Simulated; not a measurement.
# SrLi2SnS4: what the settings do to the optical spectrum

Settings are changed, step by step, from a base run on SrLi2SnS4.

Calculated with an electronic-structure code; DFT, PBE, plane-wave PAW, default files, scalar-relativistic, independent-particle optical response without local fields.

## 1. Starting point

Symmetry: I-42m, No. 121, tetragonal system. The conventional cell has a = 6.659 Å, b = 6.659 Å, c = 7.918 Å, α = 90.00°, β = 90.00°, γ = 90.00°. Nearest to Sn lie 4 S at 2.37 Å. Sr has 8 S at 3.08 to 3.25 Å nearest. Nearest to S lie 1 Sn at 2.37 Å and 2 Li at 2.47 Å and 2 Sr at 3.08 to 3.25 Å. Nearest to Li lie 4 S at 2.47 Å. Farther neighbours and most contacts between anions are not listed.

As a file:

```cif
data_structure
_symmetry_space_group_name_H-M 'I-42m'
_symmetry_Int_Tables_number 121
_cell_length_a 6.6590
_cell_length_b 6.6590
_cell_length_c 7.9180
_cell_angle_alpha 90.000
_cell_angle_beta 90.000
_cell_angle_gamma 90.000
_cell_volume 351.10
loop_
_atom_site_label
_atom_site_type_symbol
_atom_site_symmetry_multiplicity
_atom_site_Wyckoff_symbol
_atom_site_fract_x
_atom_site_fract_y
_atom_site_fract_z
_atom_site_occupancy
Sn1 Sn 2 a 0.00000 0.00000 0.00000 1
Sr1 Sr 2 b 0.00000 0.00000 0.50000 1
S1 S 8 i 0.29340 0.70660 0.67134 1
Li1 Li 4 d 0.00000 0.50000 0.25000 1
```

## 2. Spectrum

The spectrum is a sum over vertical transitions between filled and empty bands at the fixed density, so many empty bands are needed.

input.yaml

```yaml
crystal:
  lattice:
    - [-3.3295, 3.3295, 3.959]
    - [3.3295, -3.3295, 3.959]
    - [3.3295, 3.3295, -3.959]
  atoms:
    - { symbol: Sn, position: [0.0, 0.0, 0.0] }
    - { symbol: Sr, position: [0.5, 0.5, 0.0] }
    - { symbol: S, position: [0.37794, 0.96474, 0.0] }
    - { symbol: S, position: [0.62206, 0.62206, 0.5868] }
    - { symbol: S, position: [0.96474, 0.37794, 0.0] }
    - { symbol: S, position: [0.03526, 0.03526, 0.4132] }
    - { symbol: Li, position: [0.75, 0.25, 0.5] }
    - { symbol: Li, position: [0.25, 0.75, 0.5] }
kpoints:
  mp_grid: { grid: [5, 5, 5] }
scf:
  occupations: { method: fixed }
hamiltonian:
  xc: pbe
  pseudopotentials: { kind: paw }
output:
  optics:
    e_range: [0, 14]
    de: 0.05
    sigma: 0.1
    nscf_kmesh: { grid: [6, 6, 6] }
    bands: { spectra_wanted_up_to: 14 }
```

Run with:

```console
$ dft run input.yaml --threads 4 --pin off --max-ram 8192MiB --backend cpu --events-out ev --progress --plain --runs-dir out
```

Numbers of over 12 decimals in the logs are rounded to 6 here.

Output:

```text
[...]
Crystal: 8 atoms, lattice volume = 175.551 Å³
Basis set: ecut = 420 eV, 3445 PW (Γ)
Bands: 35, of which v1, the nominal top of the filled ones, is band 27 counted from 1 (26 counted from 0)
[...]
Space group: I-42m (ITA 121), of the structure as read, at distance tolerance 5.6e-5 Å
k-points: 18 of 125 (time reversal used)
[...]
preconditioner: auto → Resta (q_TF=auto, 2.242 Å⁻¹)  ε∞=3.4  [insulator: Δε(μ)=2.753 eV  Ē_g=11.239 eV  n_scr=26 (ndim 8)  ℏωp=17.3 eV  f_vac=0.016  ε∞_Penn≈3.4]
[...]
SCF 1 converged in 10 iterations: F = -13595.931171 eV  dr2 = 5.65e-13
[...]
SCF converged after 10 iterations
Free energy (F): -13595.931171 eV
[...]
Fermi energy:    4.991050 eV
[...]
(head of the table of spectra)
# eps_inf(xx yy zz) = 5.774837 5.774837 5.542153
# eps_inf_bands = all
# eps_inf_summed_bands(xx yy zz) = 5.733069 5.733069 5.498479
# eps_inf_completed(xx yy zz) = 5.774837 5.774837 5.542153
# k_sum = mesh_cells
# eps2_relative_error = 0.0004
# eps_inf_relative_error = 0.0037
# f_sum_n_eff(xx yy zz) = 37.458168 37.458168 37.205103 of n_electrons = 54.000000
# f_sum_n_eff_momentum_only(xx yy zz) = 42.374201 42.374201 42.182029
# n_bands = 78
# n_bands_set_by = photon_energy
# valid_up_to_ev = 20.005482
# evaluated_top_ev = 66.350000
# all_electron_strengths = true
# band_completion = completed
# lanczos_steps = 8
# wanted_up_to_ev = 14.000000
# change_inside_cells = 0.0001 (estimated)
```

Run time: 39 s. Hardware: 4 threads of Intel Xeon 6975P-C (Granite Rapids), shared host; peak memory 1.7 GiB; 2.5 min of CPU time.

Numbers from this step:

```
electronic dielectric constant ε∞, mean over x, y and z (by symmetry where fewer were run)                                                          : 5.697
absorption onset, first axis (α over 10⁴ cm⁻¹, or the direct gap if that lies higher)                                                               : 3.051 eV
main peak of Im epsilon, first axis                                                                                                                 : 5.471 eV
photocurrent from vertical transitions in a film 500 nm thick on a perfect mirror (two passes), AM1.5G, no front reflection, all carriers collected : 1.788 mA/cm²
least direct gap on the mesh                                                                                                                        : 2.673 eV
bands summed                                                                                                                                        : 78
spectra valid up to                                                                                                                                 : 20.01 eV
program's estimate of the k-sum error in Im epsilon                                                                                                 : 0.04 %
electrons in the f-sum                                                                                                                              : 37.46
```

The Im ε has structure finer than the step of the table below, so its rows give means over 0.5 eV, whole bins alone (the curve runs from 0 to 14 eV). Peaks (eV: height): E ∥ x or y 3.50: 7.83, 5.45: 11.7; E ∥ z 3.45: 5.13, 5.45: 10.6, 6.35: 10.2.

Table of Im ε by photon energy; means over each step:

```tsv
photon energy (eV)	E ∥ x or y	E ∥ z
2.5	1.9e-4	5.3e-5
3.0	0.331	0.228
3.5	5.93	4.14
4.0	3.54	2.63
4.5	4.25	3.64
5.0	7.16	7.49
5.5	10.5	9.17
6.0	8.76	9.03
6.5	7.83	9.98
7.0	6.74	7.87
7.5	5.32	5.95
8.0	3.93	4.01
8.5	4.29	3.00
9.0	3.32	2.98
9.5	3.06	2.45
10.0	3.01	2.51
10.5	2.86	2.38
11.0	2.56	2.41
11.5	1.98	1.91
12.0	1.29	1.50
12.5	0.974	1.16
13.0	0.792	0.810
13.5	0.628	0.779
```

## 3. Functional LDA

The cell stays as it is, so only the potential changes with the functional.

This step: DFT, LDA, plane-wave PAW, default files, scalar-relativistic, independent-particle optical response without local fields.

input.yaml: that of step 2 with these lines changed.

```diff
@@ -19,3 +19,3 @@
 hamiltonian:
-  xc: pbe
+  xc: lda
   pseudopotentials: { kind: paw }
```

Output:

```text
[...]
Crystal: 8 atoms, lattice volume = 175.551 Å³
Basis set: ecut = 420 eV, 3445 PW (Γ)
Bands: 35, of which v1, the nominal top of the filled ones, is band 27 counted from 1 (26 counted from 0)
[...]
k-points: 18 of 125 (time reversal used)
[...]
SCF 1 converged in 10 iterations: F = -13215.430570 eV  dr2 = 1.19e-12
[...]
SCF converged after 10 iterations
Free energy (F): -13215.430570 eV
[...]
Fermi energy:    4.767256 eV
[...]
(head of the table of spectra)
# eps_inf(xx yy zz) = 6.121636 6.121636 5.872177
# eps_inf_bands = all
# eps_inf_summed_bands(xx yy zz) = 6.079359 6.079359 5.827931
# eps_inf_completed(xx yy zz) = 6.121636 6.121636 5.872177
# k_sum = mesh_cells
# eps2_relative_error = 0.0004
# eps_inf_relative_error = 0.0037
# f_sum_n_eff(xx yy zz) = 37.445802 37.445802 37.180631 of n_electrons = 54.000000
# f_sum_n_eff_momentum_only(xx yy zz) = 42.500182 42.500182 42.296916
# n_bands = 78
# n_bands_set_by = photon_energy
# valid_up_to_ev = 19.849612
# evaluated_top_ev = 65.150000
# all_electron_strengths = true
# band_completion = completed
# lanczos_steps = 8
# wanted_up_to_ev = 14.000000
# change_inside_cells = 0.0001 (estimated)
```

Run time: 39 s. Hardware: 4 threads; peak memory 1.8 GiB; 2.4 min of CPU time.

This step gave:

```
electronic dielectric constant ε∞, mean over x, y and z (by symmetry where fewer were run)                                                          : 6.038
absorption onset, first axis (α over 10⁴ cm⁻¹, or the direct gap if that lies higher)                                                               : 2.843 eV
main peak of Im epsilon, first axis                                                                                                                 : 5.332 eV
photocurrent from vertical transitions in a film 500 nm thick on a perfect mirror (two passes), AM1.5G, no front reflection, all carriers collected : 3.063 mA/cm²
least direct gap on the mesh                                                                                                                        : 2.455 eV
spectra valid up to                                                                                                                                 : 19.85 eV
electrons in the f-sum                                                                                                                              : 37.45
```

The runs together, line E ∥ x or y. Table of Im ε, E ∥ x or y by photon energy; read off at these points:

```tsv
photon energy (eV)	base run	functional LDA
2.500	0	9.6e-4
2.750	0.00182	0.0392
3.000	0.0804	1.02
3.250	1.66	6.65
3.350	4.16	8.21
3.500	7.83	7.09
3.750	5.72	4.45
4.000	3.22	2.79
4.250	2.29	4.21
4.500	4.02	6.36
4.750	6.18	6.42
5.000	7.06	9.06
5.250	8.41	11.3
5.350	10.0	12.1
5.450	11.7	11.1
5.500	11.7	10.6
5.750	9.52	8.86
6.000	8.49	8.75
6.250	8.55	8.13
6.500	7.70	7.52
6.750	7.20	7.07
7.000	6.74	6.70
7.250	6.14	5.56
7.500	5.38	4.91
7.750	4.31	3.77
8.000	3.86	4.06
8.250	4.01	4.64
8.500	4.47	4.31
8.750	3.90	3.35
9.000	3.27	3.09
9.250	3.03	2.90
9.500	3.03	3.15
9.750	3.11	3.02
10.000	3.09	2.79
10.250	2.93	2.90
10.500	2.84	2.71
10.750	2.77	2.73
11.000	2.54	2.34
11.250	2.38	2.17
11.500	1.99	1.72
11.750	1.57	1.41
12.000	1.25	1.15
12.250	1.08	0.999
12.500	0.991	0.937
12.750	0.857	0.840
13.000	0.824	0.724
13.250	0.676	0.656
13.500	0.632	0.592
13.750	0.587	0.580
14.000	0.571	0.569
```

ε∞ goes from 5.70 to 6.04, the least direct gap goes from 2.67 to 2.46 eV, the onset goes from 3.05 to 2.84 eV and the main peak goes from 5.47 to 5.33 eV, at about the same cost.

## 4. Functional r2SCAN

Against step 2, at the same geometry, the functional and the cutoff change.

One rung up from the GGA: a meta-GGA.

This step: DFT, r2SCAN, plane-wave PAW, default files, scalar-relativistic, independent-particle optical response without local fields.

input.yaml: that of step 3 with these lines changed.

```diff
@@ -19,3 +19,3 @@
 hamiltonian:
-  xc: lda
+  xc: r2scan
   pseudopotentials: { kind: paw }
```

Total energies of two functionals don't compare. The cutoff isn't typed and follows the default for these files.

Output:

```text
[...]
Crystal: 8 atoms, lattice volume = 175.551 Å³
Basis set: ecut = 500 eV, 4455 PW (Γ), exchange–correlation on 180×180×180 points (64 copies of the dense FFT grid, shifted against one another)
Bands: 35, of which v1, the nominal top of the filled ones, is band 27 counted from 1 (26 counted from 0)
[...]
k-points: 18 of 125 (time reversal used)
[...]
SCF 1 converged in 9 iterations: F = -13638.683999 eV  dr2 = 4.84e-12
[...]
SCF converged after 9 iterations
Free energy (F): -13638.683999 eV
[...]
Fermi energy:    4.738758 eV
[...]
(head of the table of spectra)
# eps_inf(xx yy zz) = 5.143527 5.143527 4.975602
# eps_inf_bands = all
# eps_inf_summed_bands(xx yy zz) = 5.103336 5.103336 4.933707
# eps_inf_completed(xx yy zz) = 5.143527 5.143527 4.975602
# k_sum = mesh_cells
# eps2_relative_error = 0.0019
# eps_inf_relative_error = 0.0038
# f_sum_n_eff(xx yy zz) = 39.269550 39.269550 39.011268 of n_electrons = 54.000000
# f_sum_n_eff_momentum_only(xx yy zz) = 40.275439 40.275439 40.092926
# n_bands = 78
# n_bands_set_by = photon_energy
# valid_up_to_ev = 21.141651
# evaluated_top_ev = 68.800000
# all_electron_strengths = true
# band_completion = completed
# lanczos_steps = 8
# wanted_up_to_ev = 14.000000
# change_inside_cells = 0.0001 (estimated)
```

It took 48 s on 4 threads; peak memory 2.1 GiB.

Read-outs, printed or worked out from the files:

```
electronic dielectric constant ε∞, mean over x, y and z (by symmetry where fewer were run)                                                          : 5.088
absorption onset, first axis (α over 10⁴ cm⁻¹, or the direct gap if that lies higher)                                                               : 3.558 eV
main peak of Im epsilon, first axis                                                                                                                 : 5.971 eV
photocurrent from vertical transitions in a film 500 nm thick on a perfect mirror (two passes), AM1.5G, no front reflection, all carriers collected : 0.4340 mA/cm²
least direct gap on the mesh                                                                                                                        : 3.087 eV
spectra valid up to                                                                                                                                 : 21.14 eV
program's estimate of the k-sum error in Im epsilon                                                                                                 : 0.19 %
electrons in the f-sum                                                                                                                              : 39.27
```

The Im ε, E ∥ x or y has structure finer than the step of the table below, so its rows give means over 0.5 eV, whole bins alone (the curve runs from 0 to 14 eV). Peaks (eV: height): base run 3.50: 7.83, 5.45: 11.7; functional r2SCAN 3.95: 7.01, 5.95: 10.6.

The runs together, line E ∥ x or y. Im ε, E ∥ x or y against photon energy; means over each step:

```tsv
photon energy (eV)	base run	functional r2SCAN
2.5	1.9e-4	0
3.0	0.331	7.2e-4
3.5	5.93	0.357
4.0	3.54	5.52
4.5	4.25	2.80
5.0	7.16	3.90
5.5	10.5	6.22
6.0	8.76	9.63
6.5	7.83	8.22
7.0	6.74	7.41
7.5	5.32	6.26
8.0	3.93	5.35
8.5	4.29	3.78
9.0	3.32	4.00
9.5	3.06	3.42
10.0	3.01	2.95
10.5	2.86	3.02
11.0	2.56	2.92
11.5	1.98	2.62
12.0	1.29	2.20
12.5	0.974	1.55
13.0	0.792	1.09
13.5	0.628	0.877
```

ε∞ goes from 5.70 to 5.09, the least direct gap goes from 2.67 to 3.09 eV, the onset goes from 3.05 to 3.56 eV and the main peak goes from 5.47 to 5.97 eV, at about the same cost.

## 5. Static response with local fields, r2SCAN

Perturbation theory gives the static response with local fields and the functional's kernel, and it needs no empty bands.

This step: DFT, r2SCAN, plane-wave PAW, default files, scalar-relativistic, static field response by perturbation theory with local fields.

input.yaml: that of step 4 with these lines changed.

```diff
@@ -21,8 +21,2 @@
   pseudopotentials: { kind: paw }
-output:
-  optics:
-    e_range: [0, 14]
-    de: 0.05
-    sigma: 0.1
-    nscf_kmesh: { grid: [6, 6, 6] }
-    bands: { spectra_wanted_up_to: 14 }
+dielectric: {}
```

Output:

```text
[...]
Crystal: 8 atoms, lattice volume = 175.551 Å³
Basis set: ecut = 500 eV, 4455 PW (Γ), exchange–correlation on 180×180×180 points (64 copies of the dense FFT grid, shifted against one another)
Bands: 35, of which v1, the nominal top of the filled ones, is band 27 counted from 1 (26 counted from 0)
[...]
k-points: 63 of 125 (irreducible under 1 space group operation, time reversal used)
[...]
SCF 1 converged in 8 iterations: F = -13638.683999 eV  dr2 = 4.61e-11
[...]
DFPT response loops at Γ: preconditioner auto → none (the input reference at scf.mixing.eps_inf says where Resta's filter doesn't serve); β = 0.50; Broyden in place of MSR1
[...]
Bands: 28, of which v1, the nominal top of the filled ones, is band 27 counted from 1 (26 counted from 0)
k-points: 28 of 216 (time reversal used)
[...]
SCF 1 converged in 4 iterations: F = -13638.598711 eV  dr2 = 1.10e-8
[...]
SCF converged after 8 iterations
Free energy (F): -13638.683999 eV
[...]
Fermi energy:    4.738759 eV
[...]
ε∞ (high-frequency dielectric tensor):
[...]
solved inside a basis spanned on kpoints, on 6×6×6 k-points, its susceptibility summed on 10×10×10: ε∞ is read to err by 1.9e-2, Z* by 2.1e-2 e (field_mesh: kpoints solves on kpoints); Z* is corrected for what the basis lacks
```

Wall time 98 s (4 threads); peak memory 3.3 GiB.

Numbers from this step:

```
electronic dielectric constant ε∞, mean over x, y and z (by symmetry where fewer were run) : 4.651
```

ε∞ with local fields:

```
4.69 0.00 0.00
0.00 4.69 0.00
0.00 0.00 4.57
```

Diagonal elements. Born, by row:

```tsv
atom	Z*xx (e)	Z*yy (e)	Z*zz (e)
Sn1	3	3	3.324
Sr2	2.47	2.47	2.751
S3	-1.986	-1.986	-1.874
S4	-1.986	-1.986	-1.874
S5	-1.986	-1.986	-1.874
S6	-1.986	-1.986	-1.874
Li7	1.237	1.237	0.71
Li8	1.237	1.237	0.71
```

The principal values of the ε∞ with local fields are 4.57, 4.69 and 4.69.

(Part 1 of 2 ends here.)

[Logs are printed without paths, hosts, clocks, repeated set-up lines and the standing remarks that a program may print on its own settings, such as how far it seeks lower states.]

[Hosts, paths, dates, database ids (printed as entryN), source tags and the programs' standing remarks are cut or masked in the printed files.]
